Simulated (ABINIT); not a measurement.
# BeS (F-43m): G0W0 with ABINIT, start to end, part 3 of 3

Aim: the G0W0 gap of BeS (F-43m) on PBE, step by step.

ABINIT 10.8.3.22 (patched build); PBE and many-body steps on it, plane waves. Known limits of the many-body steps: not at the basis limit; coarse k mesh.

So far. Step 4 (Empty states on the mesh, 4×4×4 mesh, 34 bands): On this mesh the gap is 3.114 eV. Step 5 (Screening, 4×4×4 mesh, 30 bands, screening to 119.7 eV): Local fields lower ε∞ by 14 %. On a Γ-centred mesh this coarse the value itself is usually too large, while a short band sum pulls it down.

The database entry behind the starting cell differs from later determinations by our own check (0.1 to 0.3 % short, probably kX units), so it need not match the best structure at ambient conditions.

**6. Self-energy, 4×4×4 mesh, 30 bands, screening to 119.7 eV**

The self-energy is evaluated for the states that the input lists, and the levels follow from it, in one-shot runs by the linearised quasiparticle equation.

This step: G0W0 on PBE, plane waves, norm-conserving pseudopotentials.

The input, run.abi:

```
acell 3*1.0 Angstrom
rprim 
  0.000000000000 2.425000000000 2.425000000000
  2.425000000000 0.000000000000 2.425000000000
  2.425000000000 2.425000000000 -0.000000000000
ntypat 2
znucl 4 16
natom 2
typat 1 2
xred 
  0.000000000000 0.000000000000 0.000000000000
  0.250000000000 0.250000000000 0.250000000000
pp_dirpath "pseudos"
pseudos "Be.upf, S.upf"
ecut 38
ngkpt 4 4 4
nshiftk 1
shiftk 0 0 0
kptopt 1
chksymbreak 0
istwfk *1
occopt 1
irdwfk 1
optdriver 4
nband 30
gwcalctyp 0
ecutsigx 38
symsigma 1
nkptgw 2
kptgw 
  0.0000000000 0.0000000000 0.0000000000
  0.5000000000 0.5000000000 0.0000000000
bdgw 
  3 8
  4 7
ecuteps 4.4
irdscr 1
ppmodel 1
indata_prefix "in"
outdata_prefix "out"
tmpdata_prefix "tmp"
```

On the command line:

```
> abinit run.abi > log
```

Numbers of over 12 decimals in the logs are rounded to 6 here.

The log of the run:

```text
.Version 10.8.3.22 of ABINIT. v10.8.2 released Aug 2026.

 Symmetries : space group F-4 3 m (#216); Bravais cF (face-center cubic)
[... echo of the input left out ...]
== DATASET  1 ==================================================================
-   mpi_nproc: 1, omp_nthreads: -1 (-1 if OMP is not activated)

--- !DatasetInfo
iteration_state: {dtset: 1, }
dimensions: {natom: 2, nkpt: 8, mband: 30, nsppol: 1, nspinor: 1, nspden: 1, mpw: 2180, }
cutoff_energies: {ecut:  38.0, pawecutdg:  -1.0, }
electrons: {nelect:   1.00000000E+01, charge:   0.00000000E+00, occopt:   1.00000000E+00, tsmear:   1.00000000E-02, }

 SIGMA: Calculation of the GW corrections

 Based on a program developped by R.W. Godby, V. Olevano, G. Onida, and L. Reining.
 Incorporated in ABINIT by V. Olevano, G.-M. Rignanese, and M. Torrent.
.Using double precision arithmetic ; gwpc =  8

[... cell and pseudopotentials left out ...]
--------------------------------------------------------------------------------

 ==== K-mesh for the wavefunctions ====
 Number of points in the irreducible wedge :     8
[... list of points left out ...]
 Together with 24 symmetry operations and time-reversal symmetry
 yields    64 points in the full Brillouin Zone.

 ==== Q-mesh for screening function ====
 Number of points in the irreducible wedge :     8
[... list of points left out ...]
 Together with 24 symmetry operations and time-reversal symmetry
 yields    64 points in the full Brillouin Zone.

 vcoul_init : cutoff-mode = AUXILIARY_FUNCTION
 q-points for optical limit:   1
     1)      0.000010    0.000020    0.000030
 setmesh: FFT mesh size selected  =    36x   36x   36
          total number of points  =        46656

 Number of electrons calculated from density =   10.0000; Expected =   10.0000
 average of density, n =  0.051956
 r_s =    1.6625
 omega_plasma =   21.9874 [eV]

 === KS Band Gaps ===
  >>>> For spin  1
   Minimum direct gap =   5.6639 [eV], located at k-point      :   0.0000  0.0000  0.0000
   Fundamental gap    =   3.1135 [eV], Top of valence bands at :   0.0000  0.0000  0.0000
                                       Bottom of conduction at :   0.5000  0.5000  0.0000
 SIGMA fundamental parameters:
 PLASMON POLE MODEL  1
 number of plane-waves for SigmaX                 2109
 number of plane-waves for SigmaC and W             65
 number of plane-waves for wavefunctions          2109
 number of bands                                    30
 number of independent spin polarizations            1
 number of spinorial components                      1
 number of k-points in IBZ                           8
 number of q-points in IBZ                           8
 number of symmetry operations                      24
 number of k-points in BZ                           64
 number of q-points in BZ                           64
 number of frequencies for dSigma/dE                 9
 frequency step for dSigma/dE [eV]                0.25
 number of omega for Sigma on real axis              0
 max omega for Sigma on real axis  [eV]           0.00
 zcut for avoiding poles [eV]                     0.10

 EPSILON^-1 parameters (SCR file):
 dimension of the eps^-1 matrix on file             65
 dimension of the eps^-1 matrix used                65
 number of plane-waves for wavefunctions          2109
 number of bands                                    30
 number of q-points in IBZ                           8
 number of frequencies                               2
 number of real frequencies                          1
 number of imag frequencies                          1

 matrix elements of self-energy operator (all in [eV])

 Perturbative Calculation

--- !SelfEnergy_ee
iteration_state: {dtset: 1, }
kpoint     : [   0.000,    0.000,    0.000, ]
spin       : 1
KS_gap     :    5.664
QP_gap     :    7.448
Delta_QP_KS:    1.784
data: !SigmaeeData |
     Band     E0 <VxcDFT>   SigX SigC(E0)      Z dSigC/dE  Sig(E)    E-E0       E
        3   3.822 -13.734 -16.694   2.208   0.799  -0.252 -14.334  -0.601   3.221
        4   3.822 -13.734 -16.694   2.208   0.799  -0.252 -14.334  -0.601   3.221
        5   3.822 -13.734 -16.694   2.208   0.799  -0.252 -14.334  -0.601   3.221
        6   9.486 -11.063  -5.752  -3.860   0.815  -0.227  -9.880   1.183  10.669
        7   9.486 -11.063  -5.752  -3.860   0.815  -0.227  -9.880   1.183  10.669
        8   9.486 -11.063  -5.752  -3.860   0.815  -0.227  -9.880   1.183  10.669

--- !SelfEnergy_ee
iteration_state: {dtset: 1, }
kpoint     : [   0.500,    0.500,    0.000, ]
spin       : 1
KS_gap     :    5.752
QP_gap     :    7.229
Delta_QP_KS:    1.477
data: !SigmaeeData |
     Band     E0 <VxcDFT>   SigX SigC(E0)      Z dSigC/dE  Sig(E)    E-E0       E
        4   1.183 -12.598 -16.427   2.789   0.788  -0.268 -13.418  -0.820   0.364
        5   1.183 -12.598 -16.427   2.789   0.788  -0.268 -13.418  -0.820   0.364
        6   6.935  -9.342  -5.026  -3.521   0.827  -0.209  -8.684   0.658   7.593
        7   8.740 -10.497  -5.690  -3.654   0.821  -0.218  -9.550   0.947   9.687

== END DATASET(S) ==============================================================
================================================================================

 -outvars: echo values of variables after computation  --------
           etotal      0.0000000000E+00
            nband          30
             nkpt           8
          spgroup         216
 [... the other variables as echoed above ...]

 Calculation completed.
```

This step gave:

```
G0W0 gap on the points computed              : 4.372 eV
starting gap on the mesh                     : 3.114 eV
k of the valence top                         : 0, 0, 0
k of the conduction bottom                   : 0.5, 0.5, 0
Z at the valence top                         : 0.799
Z at the conduction bottom                   : 0.827
least direct G0W0 gap on the computed points : 7.229 eV
```

The gap on the mesh goes from 3.11 eV to 4.37 eV, a correction of +1.26 eV.

Limits: finite bands, cutoff and mesh; coarse k mesh. v1 is the top filled band, c1 the lowest empty one. The levels before and after the correction (eV, zero at the valence-band top of each column):

```tsv
	conduction bottom	valence top
Kohn-Sham	3.11	0.00
G0W0	4.37	0.00
```

```tsv
	level	energy (eV)
Kohn-Sham	Γ v3-v1	0.000
Kohn-Sham	Γ c1-c3	5.664
Kohn-Sham	(0.5 0.5 0) v2-v1	-2.638
Kohn-Sham	(0.5 0.5 0) c1	3.114
Kohn-Sham	(0.5 0.5 0) c2	4.918
G0W0	Γ v3-v1	0.000
G0W0	Γ c1-c3	7.448
G0W0	(0.5 0.5 0) v2-v1	-2.857
G0W0	(0.5 0.5 0) c1	4.372
G0W0	(0.5 0.5 0) c2	6.466
```

**8. Outcome**

| Item | Value |
| --- | --- |
| PBE gap | 3.11 eV, indirect |
| G0W0 gap on the mesh | 4.37 eV |
| GW settings | 4×4×4 mesh, 30 bands, screening to 119.7 eV, Godby-Needs plasmon pole |
| known limits | not at the basis limit; coarse k mesh |

G0W0 moves the gap on the mesh from 3.11 eV to 4.37 eV (+1.26 eV), with Z of 0.80 and 0.83 at the edges. Local fields lower the RPA ε∞ on this mesh from 6.63 to 5.73; a Γ-centred mesh this coarse tends to raise both, most where the direct gap is narrow, while a short band sum lowers them. Only 2 of the mesh's irreducible points were corrected, so a valley elsewhere could overtake. Bands and cutoff are finite, so the gap is not at the basis limit. The miss can reach some tenths of an eV and take either sign; the mesh is an error of its own. In the G0W0 run levels were corrected at 2 k points alone, so a gap called «on the mesh» is the least over those, and an edge elsewhere would be missed. The 4×4×4 mesh is coarse for this cell, which bears on the long-range parts of exchange and screening.

[Paths, hosts, dates, memory and timing lines, banners, echoed tables and standing remarks are left out of the program output.]

[Logs are printed without paths, hosts, clocks, repeated set-up lines and the standing remarks that a program may print on its own settings, such as how far it seeks lower states.]

[Runs of the session that timed out or met a known fault of the program may be left out.]

[Hosts, paths, dates, database ids (printed as entryN), source tags and the programs' standing remarks are cut or masked in the printed files.]

[G0W0 gaps are taken among the corrected bands and points alone; a level outside them can change the order at an edge.]

[Where the unnamed code stands beside ABINIT at settings called matched, ABINIT's density can come from a denser mesh and the files from another edition; pairs whose starting gaps differed by over 0.03 eV were left out, so agreement reads better than it is.]
